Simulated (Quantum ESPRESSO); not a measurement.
# CsBr (Pm-3m): phonons by linear response, part 2 of 5

Wanted: phonon bands, density of states and zone-centre response of CsBr (Pm-3m).

Quantum ESPRESSO 7.5; DFT LDA, scalar-relativistic, plane waves, PseudoDojo norm-conserving pseudopotentials.

So far. Step 2 (A probe with smearing): A gap of 4.1 eV opens on this mesh, so the crystal is taken as an insulator; the start stands at -1.7 GPa. Step 4 (Self-consistent run for the response): The cell stands at -0.001 GPa, close enough for phonons.

The database entry behind the starting cell differs from later determinations by our own check (0.1 to 0.3 % short, probably kX units), so it need not match the best structure at ambient conditions.

**5. Linear response on the mesh**

Linear response treats each wavevector in the unit cell, with no supercell; the 4×4×4 mesh fixes the range of the force constants to be had.

File ph.in:

```
phonons
&INPUTPH
  prefix = 'x'
  outdir = './tmp'
  fildyn = 'x.dyn'
  tr2_ph = 1.0d-18
  epsil  = .true.
  ldisp  = .true.
  nq1    = 4
  nq2    = 4
  nq3    = 4
/
```

Started as:

```console
$ OMP_NUM_THREADS=1 mpirun -n 4 ph.x -nk 4 -in ph.in > ph.out
```

Numbers of over 12 decimals in the logs are rounded to 6 here.

Output:

```text
[banners, grids, parts of the stress and lines that vanish by symmetry left out]
[banner, memory and clock lines left out]
Program PHONON v.7.5

[...]
Exchange-correlation= PW
                           (   1   4   0   0   0   0   0)
[...]
(  10 q-points):
[...]
kinetic-energy cut-off    =      53.0000  Ry
     charge density cut-off    =     212.0000  Ry
     convergence threshold     =      1.0E-18
[...]
Exchange-correlation= PW
                           (   1   4   0   0   0   0   0)
[...]
q = (   0.0000000   0.0000000   0.0000000 )
     49 Sym.Ops. (with q -> -q+G )
     G cutoff =  328.3010  (  24885 G-vectors)     FFT grid: ( 40, 40, 40)
     number of k points=    35
[...]
Mode symmetry, O_h (m-3m)  point group:
[...]
Dielectric constant
[...]
End of electric fields calculation
          Dielectric constant in cartesian axis
          (       3.387011276       0.000000000      -0.000000000 )
          (      -0.000000000       3.387011276       0.000000000 )
          (       0.000000000       0.000000000       3.387011276 )
          Effective charges (d Force / dE) in cartesian axis without acoustic sum rule applied (asr)
           atom    1  Cs    Mean Z*:        1.33101
      Ex  (        1.33101       -0.00000        0.00000 )
      Ey  (        0.00000        1.33101       -0.00000 )
      Ez  (       -0.00000        0.00000        1.33101 )
           atom    2  Br    Mean Z*:       -1.33240
      Ex  (       -1.33240        0.00000        0.00000 )
      Ey  (        0.00000       -1.33240       -0.00000 )
      Ez  (        0.00000       -0.00000       -1.33240 )
          Effective charges Sum: Mean:       -0.00138
[...]
Effective charges (d Force / dE) in cartesian axis with asr applied:
           atom    1  Cs    Mean Z*:        1.33171
[...]
atom    2  Br    Mean Z*:       -1.33171
[...]
Representation #   1 modes #   1   2   3
[...]
End of self-consistent calculation
     Convergence has been achieved
     Representation #   2 modes #   4   5   6
[...]
End of self-consistent calculation
     Convergence has been achieved
[...]
Dielectric constant in cartesian axis
          (       3.387011276       0.000000000      -0.000000000 )
          (      -0.000000000       3.387011276       0.000000000 )
          (       0.000000000       0.000000000       3.387011276 )
          Effective charges (d Force / dE) in cartesian axis without acoustic sum rule applied (asr)
           atom    1  Cs    Mean Z*:        1.33101
      Ex  (        1.33101       -0.00000        0.00000 )
      Ey  (        0.00000        1.33101       -0.00000 )
      Ez  (       -0.00000        0.00000        1.33101 )
           atom    2  Br    Mean Z*:       -1.33240
      Ex  (       -1.33240        0.00000        0.00000 )
      Ey  (        0.00000       -1.33240       -0.00000 )
      Ez  (        0.00000       -0.00000       -1.33240 )
          Effective charges Sum: Mean:       -0.00138
[...]
Effective charges (d Force / dE) in cartesian axis with asr applied:
           atom    1  Cs    Mean Z*:        1.33171
[...]
atom    2  Br    Mean Z*:       -1.33171
[...]
Effective charges (d P / du) in cartesian axis
[...]
q = (    0.000000000   0.000000000   0.000000000 )
[...]
freq (    1) =       0.012735 [THz] =       0.424785 [cm-1]
     freq (    2) =       0.012735 [THz] =       0.424785 [cm-1]
     freq (    3) =       0.012735 [THz] =       0.424785 [cm-1]
     freq (    4) =       2.450182 [THz] =      81.729258 [cm-1]
     freq (    5) =       2.450182 [THz] =      81.729258 [cm-1]
     freq (    6) =       2.450182 [THz] =      81.729258 [cm-1]
[...]
Mode symmetry, O_h (m-3m)  point group:
     freq (   1-   3) =          0.4  [cm-1]   --> T_1u G_15  G_4- I
     freq (   4-   6) =         81.7  [cm-1]   --> T_1u G_15  G_4- I
[...]
Mode symmetry, C_4v (4mm)  point group:
[...]
Representation #   1 mode #   1
[...]
End of self-consistent calculation
     Convergence has been achieved
     Representation #   2 mode #   2
[...]
End of self-consistent calculation
     Convergence has been achieved
     Representation #   3 modes #   3   4
[...]
Convergence has been achieved
     Representation #   4 modes #   5   6
[...]
Convergence has been achieved
[...]
q = (    0.000000000   0.000000000   0.250000000 )
[...]
freq (    1) =       0.904525 [THz] =      30.171695 [cm-1]
     freq (    2) =       0.904525 [THz] =      30.171695 [cm-1]
     freq (    3) =       1.534835 [THz] =      51.196599 [cm-1]
     freq (    4) =       2.312801 [THz] =      77.146743 [cm-1]
     freq (    5) =       2.312801 [THz] =      77.146743 [cm-1]
     freq (    6) =       3.370900 [THz] =     112.441130 [cm-1]
[...]
Mode symmetry, C_4v (4mm)  point group:
     freq (   1-   2) =         30.2  [cm-1]   --> E    G_5 D_5
     freq (   3-   3) =         51.2  [cm-1]   --> A_1  G_1 D_1
     freq (   4-   5) =         77.1  [cm-1]   --> E    G_5 D_5
     freq (   6-   6) =        112.4  [cm-1]   --> A_1  G_1 D_1
[...]
Mode symmetry, D_4h(4/mmm) point group:
[...]
Representation #   1 mode #   1
[...]
Convergence has been achieved
     Representation #   2 modes #   2   3
[...]
Convergence has been achieved
     Representation #   3 mode #   4
[...]
Convergence has been achieved
     Representation #   4 modes #   5   6
[...]
Convergence has been achieved
[...]
q = (    0.000000000   0.000000000  -0.500000000 )
[...]
freq (    1) =       1.401266 [THz] =      46.741195 [cm-1]
     freq (    2) =       1.401266 [THz] =      46.741195 [cm-1]
[...]
Mode symmetry, D_4h(4/mmm) point group:
     freq (   1-   2) =         46.7  [cm-1]   --> E_u  X_5' M_5'
     freq (   3-   4) =         69.7  [cm-1]   --> E_g  X_5  M_5
     freq (   5-   5) =         81.0  [cm-1]   --> A_2u X_4' M_4'
     freq (   6-   6) =         99.4  [cm-1]   --> A_1g X_1  M_1
[...]
Mode symmetry, C_2v (mm2)  point group:
[...]
Convergence has been achieved
[...]
Convergence has been achieved
[...]
Convergence has been achieved
[...]
Convergence has been achieved
[...]
q = (    0.000000000   0.250000000   0.250000000 )
[...]
Mode symmetry, C_2v (mm2)  point group:
     freq (   1-   1) =         36.8  [cm-1]   --> B_1  D_3  S_3
     freq (   2-   2) =         36.9  [cm-1]   --> B_2  D_4  S_4
     freq (   3-   3) =         65.2  [cm-1]   --> A_1  D_1  S_1
     freq (   4-   4) =         73.0  [cm-1]   --> B_1  D_3  S_3
     freq (   5-   5) =         87.9  [cm-1]   --> B_2  D_4  S_4
     freq (   6-   6) =         95.6  [cm-1]   --> A_1  D_1  S_1
[...]
Mode symmetry, C_2v (mm2)  point group:
[...]
q = (    0.000000000   0.250000000  -0.500000000 )
[...]
Mode symmetry, C_2v (mm2)  point group:
     freq (   1-   1) =         44.8  [cm-1]   --> B_1  D_3  S_3
     freq (   2-   2) =         52.6  [cm-1]   --> A_1  D_1  S_1
     freq (   3-   3) =         61.9  [cm-1]   --> B_2  D_4  S_4
     freq (   4-   4) =         67.1  [cm-1]   --> A_2  D_2  S_2
     freq (   5-   5) =         86.5  [cm-1]   --> B_2  D_4  S_4
     freq (   6-   6) =         94.4  [cm-1]   --> A_1  D_1  S_1
[...]
Mode symmetry, D_4h(4/mmm) point group:
[...]
q = (    0.000000000  -0.500000000  -0.500000000 )
[...]
Mode symmetry, D_4h(4/mmm) point group:
     freq (   1-   1) =         42.8  [cm-1]   --> A_2u X_4' M_4'
     freq (   2-   3) =         49.4  [cm-1]   --> E_u  X_5' M_5'
     freq (   4-   4) =         64.3  [cm-1]   --> B_1u X_2' M_2'
     freq (   5-   6) =         93.3  [cm-1]   --> E_u  X_5' M_5'
[...]
Mode symmetry, C_3v (3m)   point group:
[...]
q = (    0.250000000   0.250000000   0.250000000 )
[...]
Mode symmetry, C_3v (3m)   point group:
     freq (   1-   2) =         45.9  [cm-1]   --> E    L_3
     freq (   3-   3) =         65.1  [cm-1]   --> A_1  L_1
     freq (   4-   5) =         84.3  [cm-1]   --> E    L_3
     freq (   6-   6) =         86.3  [cm-1]   --> A_1  L_1
[...]
Mode symmetry, C_2v (mm2)  point group:
[...]
Convergence has been achieved
[...]
Convergence has been achieved
[...]
q = (    0.250000000   0.250000000  -0.500000000 )
[...]
Mode symmetry, C_2v (mm2)  point group:
     freq (   1-   1) =         50.9  [cm-1]   --> A_1  D_1  S_1
     freq (   2-   2) =         55.4  [cm-1]   --> B_1  D_3  S_3
     freq (   3-   3) =         58.4  [cm-1]   --> B_2  D_4  S_4
     freq (   4-   4) =         79.1  [cm-1]   --> A_2  D_2  S_2
     freq (   5-   5) =         83.8  [cm-1]   --> B_2  D_4  S_4
     freq (   6-   6) =         91.4  [cm-1]   --> A_1  D_1  S_1
[...]
Mode symmetry, C_4v (4mm)  point group:
[...]
Representation #   1 mode #   1
[...]
Convergence has been achieved
     Representation #   2 mode #   2
[...]
Convergence has been achieved
     Representation #   3 modes #   3   4
[...]
Convergence has been achieved
     Representation #   4 modes #   5   6
[...]
Convergence has been achieved
[...]
q = (    0.250000000  -0.500000000  -0.500000000 )
[...]
freq (    5) =       2.713433 [THz] =      90.510381 [cm-1]
     freq (    6) =       2.713433 [THz] =      90.510381 [cm-1]
[...]
Mode symmetry, C_4v (4mm)  point group:
     freq (   1-   1) =         54.3  [cm-1]   --> A_1  G_1 D_1
     freq (   2-   3) =         55.8  [cm-1]   --> E    G_5 D_5
     freq (   4-   4) =         77.9  [cm-1]   --> B_2  G_4 D_2'
     freq (   5-   6) =         90.5  [cm-1]   --> E    G_5 D_5
[...]
Mode symmetry, O_h (m-3m)  point group:
[...]
Representation #   1 modes #   1   2   3
[...]
End of self-consistent calculation
     Convergence has been achieved
     Representation #   2 modes #   4   5   6
[...]
End of self-consistent calculation
     Convergence has been achieved
[...]
q = (   -0.500000000  -0.500000000  -0.500000000 )
[...]
freq (    1) =       1.878168 [THz] =      62.648947 [cm-1]
     freq (    2) =       1.878168 [THz] =      62.648947 [cm-1]
     freq (    3) =       1.878168 [THz] =      62.648947 [cm-1]
     freq (    4) =       2.604158 [THz] =      86.865362 [cm-1]
     freq (    5) =       2.604158 [THz] =      86.865362 [cm-1]
     freq (    6) =       2.604158 [THz] =      86.865362 [cm-1]
[...]
Mode symmetry, O_h (m-3m)  point group:
     freq (   1-   3) =         62.6  [cm-1]   --> T_1u G_15  G_4-
     freq (   4-   6) =         86.9  [cm-1]   --> T_2g G_25' G_5+
```

Wall time 38 min (4 MPI ranks of Arm Neoverse V1, shared host).

Numbers from this step:

```yaml
miss_of_the_charge_sum_rule: 0.001390 e
largest_acoustic_frequency_at_the_zone_centre_before_the_sum_rule: 0.42 cm⁻¹
highest_optical_zone_centre_mode_no_lo_to_term: 81.73 cm⁻¹
lowest_optical_zone_centre_mode: 81.73 cm⁻¹
mean_high_frequency_dielectric_constant: 3.387
largest_born_charge_in_size_third_of_the_trace: 1.332 e
lowest_mode_on_the_q_mesh_acoustic_ones_at_the_zone_centre_apart: 30.17 cm⁻¹
```

Frequencies (cm⁻¹) at each irreducible wavevector; negative means imaginary. Frequencies by wavevector:

```tsv
q (fractions)	star	mode 1	mode 2	mode 3	mode 4	mode 5	mode 6
0 0 0	1	0.42	0.42	0.42	81.73	81.73	81.73
0 0 0.25	6	30.17	30.17	51.2	77.15	77.15	112.4
0 0 -0.5	3	46.74	46.74	69.67	69.67	81.04	99.36
0 0.25 0.25	12	36.83	36.89	65.2	72.97	87.93	95.55
0 0.25 -0.5	12	44.81	52.63	61.85	67.06	86.49	94.43
0 -0.5 -0.5	3	42.82	49.37	49.37	64.25	93.28	93.28
0.25 0.25 0.25	8	45.92	45.92	65.07	84.31	84.31	86.32
0.25 0.25 -0.5	12	50.88	55.44	58.42	79.14	83.82	91.36
0.25 -0.5 -0.5	6	54.3	55.79	55.79	77.95	90.51	90.51
-0.5 -0.5 -0.5	1	62.65	62.65	62.65	86.87	86.87	86.87
```

Born charge (rows field, columns displacement), before the sum rule (e), principal values of the symmetric part by kind of site:

```tsv
atom	atoms with these values	low	middle	high	mean
Cs1	1	1.33	1.33	1.33	1.33
Br2	1	-1.33	-1.33	-1.33	-1.33
```

In full for Cs1:

```
1.33 0.00 0.00
0.00 1.33 0.00
0.00 0.00 1.33
```

High-frequency dielectric tensor:

```
3.39 0.00 0.00
0.00 3.39 0.00
0.00 0.00 3.39
```

The acoustic modes at Γ come out as far as 0.4 cm⁻¹ from zero, where they should vanish, a small numerical error; the Born charges miss their sum rule by 0.0014 e, which is good.

**6. Force constants in real space**

The dynamical matrices of the mesh are Fourier-transformed to force constants in real space, after the long-range dipole part is taken out.

File q2r.in:

```
&INPUT
  fildyn = 'x.dyn'
  zasr   = 'simple'
  flfrc  = 'x.fc'
/
```

Started as:

```console
$ q2r.x < q2r.in > q2r.out
```

Output:

```text
[banners, grids, parts of the stress and lines that vanish by symmetry left out]
[banner, memory and clock lines left out]
Program Q2R v.7.5

  reading grid info from file x.dyn0

  reading force constants from file x.dyn1
 macroscopic fields = T
   3.38701  -0.00000   0.00000
   0.00000   3.38701   0.00000
[...]
na=            1
[...]
na=            2
[...]
0.00000  -1.33240  -0.00000
   0.00000  -0.00000  -1.33240
  alpha Ewald:    1.548590
  nqs=            1
 q=   0.00000000  0.00000000  0.00000000
  reading force constants from file x.dyn2
  alpha Ewald:    1.548590
  nqs=            6
 q=   0.00000000  0.00000000  0.25000000
[...]
reading force constants from file x.dyn9
  alpha Ewald:    1.548590
  nqs=            6
[...]
q=  -0.50000000 -0.25000000  0.50000000
  reading force constants from file x.dyn10
  alpha Ewald:    1.548590
  nqs=            1
 q=  -0.50000000 -0.50000000 -0.50000000

      q-space grid ok, #points =   64

      fft-check success (sum of imaginary terms < 10^-12)
```

The job ended after 0.51 s (1 thread).

**7. Interpolated phonon bands**

From the force constants any wavevector is cheap; points of the mesh come back as solved, but for the sum rule and, in polar crystals, the LO-TO term at Γ; the rest is interpolation.

File matdyn.in:

```
&INPUT
  asr              = 'simple'
  flfrc            = 'x.fc'
  flfrq            = 'x.freq'
  flvec            = 'x.modes'
  q_in_band_form   = .true.
  q_in_cryst_coord = .true.
/
8
  0.0000000   0.0000000   0.0000000  12  ! GAMMA
  0.0000000   0.5000000   0.0000000  12  ! X
  0.5000000   0.5000000   0.0000000  12  ! M
  0.0000000   0.0000000   0.0000000  12  ! GAMMA
  0.5000000   0.5000000   0.5000000  12  ! R
  0.0000000   0.5000000   0.0000000   1  ! X
  0.5000000   0.5000000   0.5000000  12  ! R
  0.5000000   0.5000000   0.0000000   1  ! M
```

Started as:

```console
$ matdyn.x -in matdyn.in > matdyn.out
```

Output:

```text
[banner, memory and clock lines left out]
Program MATDYN v.7.5

 mass for atomic type   1 not given; uses mass from file x.fc
 mass for atomic type   2 not given; uses mass from file x.fc
```

The job ended after 0.52 s (1 thread).

Read from the output:

```yaml
lowest_frequency_on_the_path: 0 cm⁻¹
```

Matdyn.x, sum rule simple. Phonon branches along the path, in cm⁻¹:

```tsv
point	branch 1	branch 2	branch 3	branch 4	branch 5	branch 6
Γ	0	0	0	82	82	118
halfway	30	30	51	77	77	112
X	47	47	70	70	81	99
halfway	45	53	62	67	86	94
M	43	49	49	64	93	93
halfway	37	37	65	73	88	96
Γ	0	0	0	82	82	118
halfway	46	46	65	84	84	86
R	63	63	63	87	87	87
halfway	51	55	58	79	84	91
X	47	47	70	70	81	99
jump to R	63	63	63	87	87	87
halfway	54	56	56	78	90	90
M	43	49	49	64	93	93
```

The phonon branches as a text plot (rows in cm⁻¹):

```
    116 |***                    *****
    111 |   **                 *
    106 |     *               *      *
    101 |      **            *        *                 **
     96 |        ****                                 **
     91 |            ********          *         *****      *****
     86 |          **        **         *************     **
     81 |***   ****            *********          ********  *
     76 |   **               **                      **      *
     71 |     ****          *                          ***    *
     66 |         **********            *              *       **
     62 |                 *            * *  *******  **   **
     57 |    *      **   *   *        *   ****   ****       **
     52 |   *     *******                *         ****       ***
     47 |      *****    ***   *         *             ****    **
     42 |     *     *********        * *                        *
     37 |  *                   *
     32 |   **               *      * *
     27 |                     * *    *
     22 |  *                   *
     17 | *                        **
     12 | *                     **
      7 |*                       * *
      2 |                         *
         Γ      X      M          Γ            R        X|R     M
```

All branches are real along the path.

**8. Density of states**

Sums over the zone need many more wavevectors than were solved, so the interpolation is sampled on a dense mesh.

File matdyn.in:

```
&INPUT
  asr    = 'simple'
  flfrc  = 'x.fc'
  dos    = .true.
  fldos  = 'x.dos'
  nk1    = 11
  nk2    = 11
  nk3    = 11
  deltaE = 0.3
/
```

Started as:

```console
$ matdyn.x -in matdyn.in > matdyn.out
```

Output:

```text
[banner, memory and clock lines left out]
Program MATDYN v.7.5

 mass for atomic type   1 not given; uses mass from file x.fc
 mass for atomic type   2 not given; uses mass from file x.fc
```

Wall time 1.8 s (1 thread).

This step gave:

```
share of modes beyond 3i cm⁻¹ on the dense interpolated mesh : 0
zero-point energy per atom                                   : 12.58 meV
heat capacity at 300 K                                       : 24.71 J/(mol atoms K)
vibrational entropy at 300 K                                 : 54.46 J/(mol atoms K)
```

The phonon density of states has structure finer than the step of the table below, so its rows give means over 2.5 cm⁻¹, whole bins alone (the curve runs from 0 to 118 cm⁻¹). Peaks (cm⁻¹: height): total 45.00: 0.138, 50.40: 0.137, 58.80: 0.111, 67.80: 0.0991, 82.20: 0.131, 84.60: 0.127, 93.00: 0.171; Br 82.20: 0.0916, 84.60: 0.0969, 93.00: 0.137; Cs 45.00: 0.124, 50.40: 0.114, 58.80: 0.0917, 65.40: 0.0623, 82.20: 0.0392.

Tetrahedra. Phonon density of states against wavenumber; means over each step; values in 1/cm⁻¹/cell:

```tsv
wavenumber (cm⁻¹)	total	Br	Cs
2.5	4.7e-5	1.6e-5	2.9e-5
5.0	1.8e-4	7.0e-5	1.1e-4
7.5	4.2e-4	1.5e-4	2.6e-4
10.0	7.4e-4	2.7e-4	4.7e-4
12.5	0.00167	6.1e-4	0.00106
15.0	0.00317	0.00115	0.00203
17.5	0.00428	0.00152	0.00276
20.0	0.00589	0.00205	0.00383
22.5	0.00808	0.00276	0.00532
25.0	0.0108	0.00360	0.00719
27.5	0.0142	0.00458	0.00962
30.0	0.0175	0.00543	0.0121
32.5	0.0226	0.00666	0.0159
35.0	0.0293	0.00814	0.0212
37.5	0.0379	0.00973	0.0282
40.0	0.0487	0.0112	0.0376
42.5	0.0800	0.0137	0.0663
45.0	0.132	0.0146	0.117
47.5	0.118	0.0148	0.103
50.0	0.123	0.0197	0.103
52.5	0.0875	0.0139	0.0736
55.0	0.0707	0.0113	0.0594
57.5	0.0827	0.0142	0.0685
60.0	0.0900	0.0154	0.0746
62.5	0.0602	0.0133	0.0469
65.0	0.0802	0.0226	0.0576
67.5	0.0937	0.0474	0.0463
70.0	0.0716	0.0613	0.0103
72.5	0.0714	0.0629	0.00845
75.0	0.0771	0.0659	0.0111
77.5	0.0813	0.0648	0.0165
80.0	0.0976	0.0692	0.0284
82.5	0.110	0.0785	0.0312
85.0	0.112	0.0853	0.0263
87.5	0.120	0.0981	0.0221
90.0	0.123	0.100	0.0224
92.5	0.139	0.113	0.0267
95.0	0.0493	0.0432	0.00604
97.5	0.0366	0.0317	0.00486
100.0	0.0279	0.0233	0.00462
102.5	0.0185	0.0143	0.00419
105.0	0.0144	0.0106	0.00383
107.5	0.0115	0.00809	0.00342
110.0	0.00939	0.00637	0.00302
112.5	0.00728	0.00480	0.00248
115.0	0.00468	0.00301	0.00166
```

Harmonic thermodynamic functions per atom, summed over the density of states scaled to three modes an atom; melting is ignored. Thermodynamic functions:

```tsv
T (K)	F_vib (meV/atom)	S (J/mol-atom/K)	C_V (J/mol-atom/K)
0	12.58	0	0
50	10.06	13.44	18.21
100	-0.97	27.98	22.93
200	-39.42	44.49	24.42
300	-91.03	54.46	24.71
400	-151.3	61.58	24.81
500	-218.2	67.12	24.86
600	-290.1	71.66	24.88
700	-366.4	75.5	24.9
800	-446.5	78.82	24.91
900	-529.7	81.76	24.92
1000	-615.8	84.38	24.92
```

At 300 K the heat capacity has reached 99 % of the Dulong-Petit value.

(Part 2 of 5 ends here.)

[Host names and launcher messages were left out of these logs when they were recorded.]

[Logs are printed without paths, hosts, clocks, repeated set-up lines and the standing remarks that a program may print on its own settings, such as how far it seeks lower states.]

[Hosts, paths, dates, database ids (printed as entryN), source tags and the programs' standing remarks are cut or masked in the printed files.]
